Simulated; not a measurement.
# Mg_Al-H (0) in a 96-atom cell of AlN (P6_3mc), part 3 of 3

One charge state (0) of a complex in AlN (P6_3mc), run in a cell of 96 host atoms with 1 Mg put on a site of the host and 1 H added.

Plane-wave PAW DFT, LDA; relaxation and single points of a defect supercell.

So far. Step 3 (Levels and charges at this geometry): Under LDA at the zone centre alone, the highest filled state is spread over 31 of 97 atoms, and the lowest empty one, 4.31 eV above it, is spread over 94 of 97 atoms.

**4. One more run at this charge**

Level of this step: plane-wave PAW DFT, LDA; relaxation of a defect supercell at fixed charge, one choice changed.

The first relaxation is repeated from another random start, with a change in its input.

The input, q0.try0/input.yaml:

```yaml
crystal:
  lattice:
    - [9.26631342, 5.34990855, 0.0]
    - [-9.26631342, 5.34990855, 0.0]
    - [0.0, 0.0, 9.8865429]
  atoms:
    - { symbol: Al, position: [0.0, 0.16666667, 0.24850377] }
    - { symbol: Al, position: [0.16666667, 0.0, 0.24850377] }
    - { symbol: Al, position: [0.33333333, 0.33333333, 0.24850377] }
    - { symbol: Al, position: [0.0, 0.33333333, 0.49850377] }
    - { symbol: Al, position: [0.16666667, 0.16666667, 0.49850377] }
    - { symbol: Al, position: [0.33333333, 0.0, 0.49850377] }
    - { symbol: "N", position: [0.0, 0.33333333, 0.18949623] }
    - { symbol: "N", position: [0.16666667, 0.16666667, 0.18949623] }
    - { symbol: "N", position: [0.33333333, 0.0, 0.18949623] }
    - { symbol: "N", position: [0.0, 0.16666667, 0.43949623] }
    - { symbol: "N", position: [0.16666667, 0.0, 0.43949623] }
    - { symbol: "N", position: [0.33333333, 0.33333333, 0.43949623] }
    - { symbol: Al, position: [0.0, 0.16666667, 0.74850377] }
    - { symbol: Al, position: [0.16666667, 0.0, 0.74850377] }
    - { symbol: Al, position: [0.33333333, 0.33333333, 0.74850377] }
    - { symbol: Al, position: [0.0, 0.33333333, 0.99850377] }
    - { symbol: Al, position: [0.16666667, 0.16666667, 0.99850377] }
    - { symbol: Al, position: [0.33333333, 0.0, 0.99850377] }
    - { symbol: "N", position: [0.0, 0.33333333, 0.68949623] }
    - { symbol: "N", position: [0.16666667, 0.16666667, 0.68949623] }
    - { symbol: "N", position: [0.33333333, 0.0, 0.68949623] }
    - { symbol: "N", position: [0.0, 0.16666667, 0.93949623] }
    - { symbol: "N", position: [0.16666667, 0.0, 0.93949623] }
    - { symbol: "N", position: [0.33333333, 0.33333333, 0.93949623] }
    - { symbol: Al, position: [0.0, 0.66666667, 0.24850377] }
    - { symbol: Al, position: [0.16666667, 0.5, 0.24850377] }
    - { symbol: Al, position: [0.33333333, 0.83333333, 0.24850377] }
    - { symbol: Al, position: [0.0, 0.83333333, 0.49850377] }
    - { symbol: Al, position: [0.16666667, 0.66666667, 0.49850377] }
    - { symbol: Al, position: [0.33333333, 0.5, 0.49850377] }
    - { symbol: "N", position: [0.0, 0.83333333, 0.18949623] }
    - { symbol: "N", position: [0.16666667, 0.66666667, 0.18949623] }
    - { symbol: "N", position: [0.33333333, 0.5, 0.18949623] }
    - { symbol: "N", position: [0.0, 0.66666667, 0.43949623] }
    - { symbol: "N", position: [0.16666667, 0.5, 0.43949623] }
    - { symbol: "N", position: [0.33333333, 0.83333333, 0.43949623] }
    - { symbol: Al, position: [0.0, 0.66666667, 0.74850377] }
    - { symbol: Al, position: [0.16666667, 0.5, 0.74850377] }
    - { symbol: Al, position: [0.33333333, 0.83333333, 0.74850377] }
    - { symbol: Al, position: [0.0, 0.83333333, 0.99850377] }
    - { symbol: Al, position: [0.16666667, 0.66666667, 0.99850377] }
    - { symbol: Al, position: [0.33333333, 0.5, 0.99850377] }
    - { symbol: "N", position: [0.0, 0.83333333, 0.68949623] }
    - { symbol: "N", position: [0.16666667, 0.66666667, 0.68949623] }
    - { symbol: "N", position: [0.33333333, 0.5, 0.68949623] }
    - { symbol: "N", position: [0.0, 0.66666667, 0.93949623] }
    - { symbol: "N", position: [0.16666667, 0.5, 0.93949623] }
    - { symbol: "N", position: [0.33333333, 0.83333333, 0.93949623] }
    - { symbol: Al, position: [0.5, 0.16666667, 0.24850377] }
    - { symbol: Al, position: [0.66666667, 0.0, 0.24850377] }
    - { symbol: Al, position: [0.83333333, 0.33333333, 0.24850377] }
    - { symbol: Al, position: [0.5, 0.33333333, 0.49850377] }
    - { symbol: Al, position: [0.66666667, 0.16666667, 0.49850377] }
    - { symbol: Al, position: [0.83333333, 0.0, 0.49850377] }
    - { symbol: "N", position: [0.5, 0.33333333, 0.18949623] }
    - { symbol: "N", position: [0.66666667, 0.16666667, 0.18949623] }
    - { symbol: "N", position: [0.83333333, 0.0, 0.18949623] }
    - { symbol: "N", position: [0.5, 0.16666667, 0.43949623] }
    - { symbol: "N", position: [0.66666667, 0.0, 0.43949623] }
    - { symbol: "N", position: [0.83333333, 0.33333333, 0.43949623] }
    - { symbol: Al, position: [0.5, 0.16666667, 0.74850377] }
    - { symbol: Al, position: [0.66666667, 0.0, 0.74850377] }
    - { symbol: Al, position: [0.83333333, 0.33333333, 0.74850377] }
    - { symbol: Al, position: [0.5, 0.33333333, 0.99850377] }
    - { symbol: Al, position: [0.66666667, 0.16666667, 0.99850377] }
    - { symbol: Al, position: [0.83333333, 0.0, 0.99850377] }
    - { symbol: "N", position: [0.5, 0.33333333, 0.68949623] }
    - { symbol: "N", position: [0.66666667, 0.16666667, 0.68949623] }
    - { symbol: "N", position: [0.83333333, 0.0, 0.68949623] }
    - { symbol: "N", position: [0.5, 0.16666667, 0.93949623] }
    - { symbol: "N", position: [0.66666667, 0.0, 0.93949623] }
    - { symbol: "N", position: [0.83333333, 0.33333333, 0.93949623] }
    - { symbol: Al, position: [0.5, 0.66666667, 0.24850377] }
    - { symbol: Al, position: [0.66666667, 0.5, 0.24850377] }
    - { symbol: Al, position: [0.83333333, 0.83333333, 0.24850377] }
    - { symbol: Al, position: [0.5, 0.83333333, 0.49850377] }
    - { symbol: Mg, position: [0.66666667, 0.66666667, 0.49850377] }
    - { symbol: Al, position: [0.83333333, 0.5, 0.49850377] }
    - { symbol: "N", position: [0.5, 0.83333333, 0.18949623] }
    - { symbol: "N", position: [0.66666667, 0.66666667, 0.18949623] }
    - { symbol: "N", position: [0.83333333, 0.5, 0.18949623] }
    - { symbol: "N", position: [0.5, 0.66666667, 0.43949623] }
    - { symbol: "N", position: [0.66666667, 0.5, 0.43949623] }
    - { symbol: "N", position: [0.83333333, 0.83333333, 0.43949623] }
    - { symbol: Al, position: [0.5, 0.66666667, 0.74850377] }
    - { symbol: Al, position: [0.66666667, 0.5, 0.74850377] }
    - { symbol: Al, position: [0.83333333, 0.83333333, 0.74850377] }
    - { symbol: Al, position: [0.5, 0.83333333, 0.99850377] }
    - { symbol: Al, position: [0.66666667, 0.66666667, 0.99850377] }
    - { symbol: Al, position: [0.83333333, 0.5, 0.99850377] }
    - { symbol: "N", position: [0.5, 0.83333333, 0.68949623] }
    - { symbol: "N", position: [0.66666667, 0.66666667, 0.68949623] }
    - { symbol: "N", position: [0.83333333, 0.5, 0.68949623] }
    - { symbol: "N", position: [0.5, 0.66666667, 0.93949623] }
    - { symbol: "N", position: [0.66666667, 0.5, 0.93949623] }
    - { symbol: "N", position: [0.83333333, 0.83333333, 0.93949623] }
    - { symbol: H, position: [0.409243, 0.666666, 0.407372] }
  host:
    repeats: [2, 2, 2]
    atoms:
      - { symbol: Al, position: [0.0, 0.33333333, 0.49700755] }
      - { symbol: Al, position: [0.33333333, 0.0, 0.49700755] }
      # ... 10 more atoms of the perfect host
basis:
  ecutwfc: 420
  xc_grid: 2
hamiltonian:
  xc: lda
kpoints:
  mp_grid: { grid: [1, 1, 1] }
scf:
  occupations: { method: fermi_dirac, width: 0.01 }
  max_iter: 80
output:
  forces: true
  charged_corrections:
    epsilon: [4.5, 4.5, 4.73]
    static_epsilon: [8.21, 8.21, 9.77]
    defect_position: [0.666667, 0.666667, 0.498504]
relax:
  f_tol: 0.01
  max_steps: 40
  random_displacement: { amplitude: 0.05, seed: 7088 }
  constraints:
    - { sites: [0, 1, 3, 4, 5, 6, 7, 8, 9, 10, 12, 13, 15, 16, 17, 18, 19, 20, 21, 22, 23, 25, 26, 28, 31, 34, 35, 37, 38, 39, 40, 41, 43, 45, 46, 47, 48, 50, 52, 55, 57, 59, 60, 62, 63, 64, 65, 67, 69, 70, 71, 87, 88, 89, 93, 94, 95], fix: xyz }
```

The run is started by

```sh
dft run input.yaml --threads 4 --pin off --max-ram 8478MiB --backend cpu --events-out ev --progress --plain --runs-dir out
```

Numbers of over 12 decimals in the logs are rounded to 6 here.

Output:

```text
[...]
Crystal: 97 atoms, lattice volume = 980.230 Å³
Basis set: ecut = 420 eV, 19239 PW (Γ), exchange–correlation on 144×144×144 points (8 copies of the dense FFT grid, shifted against one another)
Bands: 293, of which v1, the nominal top of the filled ones, is band 196 counted from 1 (195 counted from 0)
Symmetry: 1 space group operations
k-points: 1
[...]
SCF iter   1: F=—  HF=-44112.623513 eV  |F-HF|=—  |Δ(HF+E_count)|=         —  Δρ=9.19e-3  dr2=9.82e-1  ethr=1.77e-3  ⟨swp⟩=6.0  Hψ=1337  notcnv=0  defer=43
[...]
SCF iter   7: F=-44112.292429 eV  HF=-44112.292429 eV  |F-HF|=3.26e-7  |Δ(HF+E_count)|=   5.13e-7  Δρ=6.23e-6  dr2=4.07e-7  ethr=6.38e-10  ⟨swp⟩=4.0  Hψ=804  notcnv=0
SCF 1 converged in 7 iterations: F = -44112.292429 eV  dr2 = 4.07e-7
[...]
relax step   1: F+E_penalty+E_count = -44112.29242908 eV  Δ(F+E_penalty+E_count) = +0.000e0 eV  max|allowed force component| = 3.370e0 eV/Å  Δτ_max = 0.0000 Å  (7 SCF iters, dr2 threshold 2.50e-6 eV, accepted)
[...]
relax step   2: F+E_penalty+E_count = -44114.00245247 eV  Δ(F+E_penalty+E_count) = -1.710e0 eV  max|allowed force component| = 1.717e0 eV/Å  Δτ_max = 0.1321 Å  (6 SCF iters, dr2 threshold 1.00e-4 eV, accepted)
[...]
relax step   5: F+E_penalty+E_count = -44114.71566298 eV  Δ(F+E_penalty+E_count) = -3.122e-3 eV  max|allowed force component| = 2.851e-2 eV/Å  Δτ_max = 0.0141 Å  (4 SCF iters, dr2 threshold 4.42e-6 eV, accepted)
[...]
atom  73  Al    -0.00263442    -0.00172438     0.00470540
  [... 1 atom left out ...]
  atom  75  Al     0.00010958    -0.00071455     0.00090544
  [... 1 atom left out ...]
  atom  77  Mg    -0.00090291    -0.00041109     0.00213117
  [... 4 atoms left out ...]
  atom  82  N     -0.00358493    -0.00201255    -0.00080166
  atom  83  N     -0.00044595     0.00052360     0.00024191
  atom  84  N      0.00041374    -0.00062145     0.00013940
  atom  85  Al     0.00041946     0.00028700    -0.00305058
  [... 1 atom left out ...]
  atom  87  Al    -0.00013357    -0.00117033    -0.00029216
  [... 4 atoms left out ...]
  atom  92  N      0.00072877     0.00037868    -0.00070159
  [... 4 atoms left out ...]
  atom  97  H      0.00179900     0.00083471    -0.00069709
  max |Σ_I F_I| component: 4.39e-5 eV/Å
--- Band table (eV) ---
[...]
--- Relaxed structure (6 steps of the walk, 6 accepted, 0 SCFs on fresh bases) ---
  F+E_penalty+E_count = -44114.71578959 eV   max|allowed force component| = 7.342e-3 eV/Å
  atoms:
    - { symbol: Al, position: [-1.6666667074227703e-9, 0.166667, 0.248504] }
    - { symbol: Al, position: [0.166667, 1.6666666380338313e-9, 0.248504] }
    [... 70 atoms left out ...]
    - { symbol: Al, position: [0.502491, 0.666667, 0.235989] }
    [... 1 atom left out ...]
    - { symbol: Al, position: [0.836463, 0.835940, 0.248859] }
    [... 1 atom left out ...]
    - { symbol: Mg, position: [0.665156, 0.666666, 0.494307] }
    [... 4 atoms left out ...]
    - { symbol: N, position: [0.476071, 0.666669, 0.430243] }
    - { symbol: N, position: [0.665330, 0.489734, 0.435178] }
    - { symbol: N, position: [0.842261, 0.843600, 0.435181] }
    - { symbol: Al, position: [0.501178, 0.666666, 0.750176] }
    [... 1 atom left out ...]
    - { symbol: Al, position: [0.831912, 0.832064, 0.748213] }
    [... 4 atoms left out ...]
    - { symbol: N, position: [0.664702, 0.666666, 0.697685] }
    [... 4 atoms left out ...]
    - { symbol: H, position: [0.382649, 0.666677, 0.399081] }
[key lines of the parts left out:]
SCF converged after 5 iterations
Free energy (F): -44114.715790 eV
Fermi energy:    9.362639 eV
```

Run time: 24 s. Hardware: 4 threads of Intel Xeon Platinum 8375C at 2.90GHz (Ice Lake), shared host; peak memory 1.1 GiB; 83 s of CPU time.

The run converged with other settings, drawn as a test and not checked for convergence; the results below rest on the first set.

What was changed: neighbours alone relax (within 4.5 A).

Its energy stands 0.087 eV above that of the sound run.

From the caveats of place-levels on the LDA run of this state at the zone centre alone, each cut to its opening words:

- charge 0: its only k-point is the zone centre, where a defect's energies can be off by tenths of an eV or more
- charge 0: its displacements don't fall off away from the defect: farther atoms stand 0.011 Å off the host's places

**5. Outcome**

```
charge                                                                 : 0
total moment                                                           : none, the run has no spin polarisation
energy gained in the first finished relaxation of this state as set up : 3.92 eV, from the start as set up
largest displacement from the places given at the start                : 0.29 Å
atoms nearest to the centre                                            : Mg 0.04, N 1.99, N 1.99, N 1.99, N 2.15, Al 3.04, Al 3.04, N 3.06, Al 3.06, Al 3.07, Al 3.08, Al 3.08, Al 3.08 Å
highest filled state at the first k-point                              : spread over 31 of 97 atoms
lowest empty state at the first k-point                                : 4.31 eV above it, spread over 94 of 97 atoms
```

In words: At charge 0 the cell relaxes by 3.92 eV from its start (a figure that depends in part on that start) in its first finished relaxation; after the last one (LDA) atoms stand up to 0.29 Å from the places given at the start; at the first k-point the highest filled state is spread over 31 of 97 atoms and the lowest empty one lies 4.31 eV above it. place-levels (LDA) holds charge 0 at 0 μB. The energy fell by 3.921 eV from the randomly displaced start; against the sites as typed, H97 ends farthest off, by 0.29 Å, once the mean shift is taken out. Limits: sampling at the zone centre alone can move energies of charged and open-shell states by tenths of an eV or more in cells of this size; LDA makes the gap too small and tends to spread out bound carriers.

[Logs are printed without paths, hosts, clocks, repeated set-up lines and the standing remarks that a program may print on its own settings, such as how far it seeks lower states.]

[Hosts, paths, dates, database ids (printed as entryN), source tags and the programs' standing remarks are cut or masked in the printed files.]

[A defect's name tells the site on which it was built; relaxed atoms can leave that site.]

[For some hosts the program warned that the k-mesh of the response run may be too coarse for force constants and the static dielectric constant; such warnings are not shown here.]
